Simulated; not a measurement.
# Static equation of state of Priceite (P2_1/c), Ca2B5H7O13 (108 atoms)

The cell holds 108 atoms: 8 Ca, 20 B, 28 H and 52 O. Its edges and angles: a = 11.582 Å, b = 6.971 Å, c = 12.345 Å, α = 90.0°, β = 110.7°, γ = 90.0°. It derives from Ca2B5H7O13 (P2_1/c), repeated 1×1×1. The starting structure: Ca2B5H7O13, space group P2_1/c, structure from the Crystallography Open Database, 1 x 1 x 1 conventional cells; every coordinate displaced by a Gaussian of 0.02 Å; bonds to H set to neutron lengths (C-H 1.089, N-H 1.015, O-H 0.983, B-H 1.19 Å) where the listed ones are shorter.

Calculated with an electronic-structure code: Kohn-Sham DFT, PBE+D4, PAW (set soft_2), plane waves; cutoff 420 eV, k-mesh 1×2×1, fixed occupations. Cell and atoms were relaxed first, to V0 = 8.6343 Å³ an atom at a residual P0 = -0.019 GPa. The cell was then scaled evenly, and the atoms were relaxed at each volume.

```
volume (Å³/atom)  pressure (GPa)
          7.7709               ?
          8.1162           4.326
          8.3752           1.902
          8.8933          -1.484
          9.1523          -2.724
```

**Question.** Fit the third-order Birch–Murnaghan equation to the rows given and extrapolate to the withheld row.

Worked fit:

Take the Eulerian strain f = ½[(V0/V)^(2/3) − 1] and the normalised pressure F = (P − P0) / [3f(1 + 2f)^(5/2)]. The third-order Birch–Murnaghan equation is then the line F = B0 + (3/2)B0(B′ − 4) f, so u = f and v = F.

| u = f | v = F (GPa) |
| --- | --- |
| 0.0210565 | 62.0401 |
| 0.0102572 | 59.3504 |
| -0.00975652 | 52.5900 |
| -0.0190504 | 52.1491 |

With n = 4: mean u = 6.2671e-4, mean v = 56.5324, Σ(u − ū)² = 0.0010051, Σ(u − ū)(v − v̄) = 0.26684. Slope b = 0.26684 / 0.0010051 = 265.48; intercept a = v̄ − b ū = 56.366.

So B0 = a = 56.4 GPa and B′ = 4 + 2b/(3a) = 7.14. At the withheld volume f = 0.03638, F = a + b f = 66.03 GPa, and P = P0 + 3f(1 + 2f)^(5/2) F.

Prediction at 7.7709: 8.571 GPa. The run gave 8.945 GPa, so the fit is low by 0.37 GPa (4.2 % of the value).

The series isn't one smooth equation of state: even a line fitted to all rows, the withheld one included, misses F by up to 2.6 %. B0 and B′ are then only the numbers of this fit, not moduli of the material. Among the rows given, the largest miss of the fit is at 9.1523, by 0.044 GPa (0.37 % of the range of the table).

Limits: Static cells at zero temperature; the cell shape is held. The program notes that the SCF threshold of these relaxations is loose for the stress.

Measured cost of this study's runs, whether or not they are used above (PBE+D4, Ca2B5H7O13, 108 atoms, k-mesh 1×2×1, cutoff 420 eV), all on 4 threads of Intel Xeon Platinum 8488C (Sapphire Rapids), shared host:

| run | runs | wall time |
| --- | --- | --- |
| SCF and DOS | 1 | 23 s |
| relaxation of atoms | 5 | 85 s to 5.9 min each |

[Logs are printed without paths, hosts, clocks, repeated set-up lines and the standing remarks that a program may print on its own settings, such as how far it seeks lower states.]

[Hosts, paths, dates, database ids (printed as entryN), source tags and the programs' standing remarks are cut or masked in the printed files.]
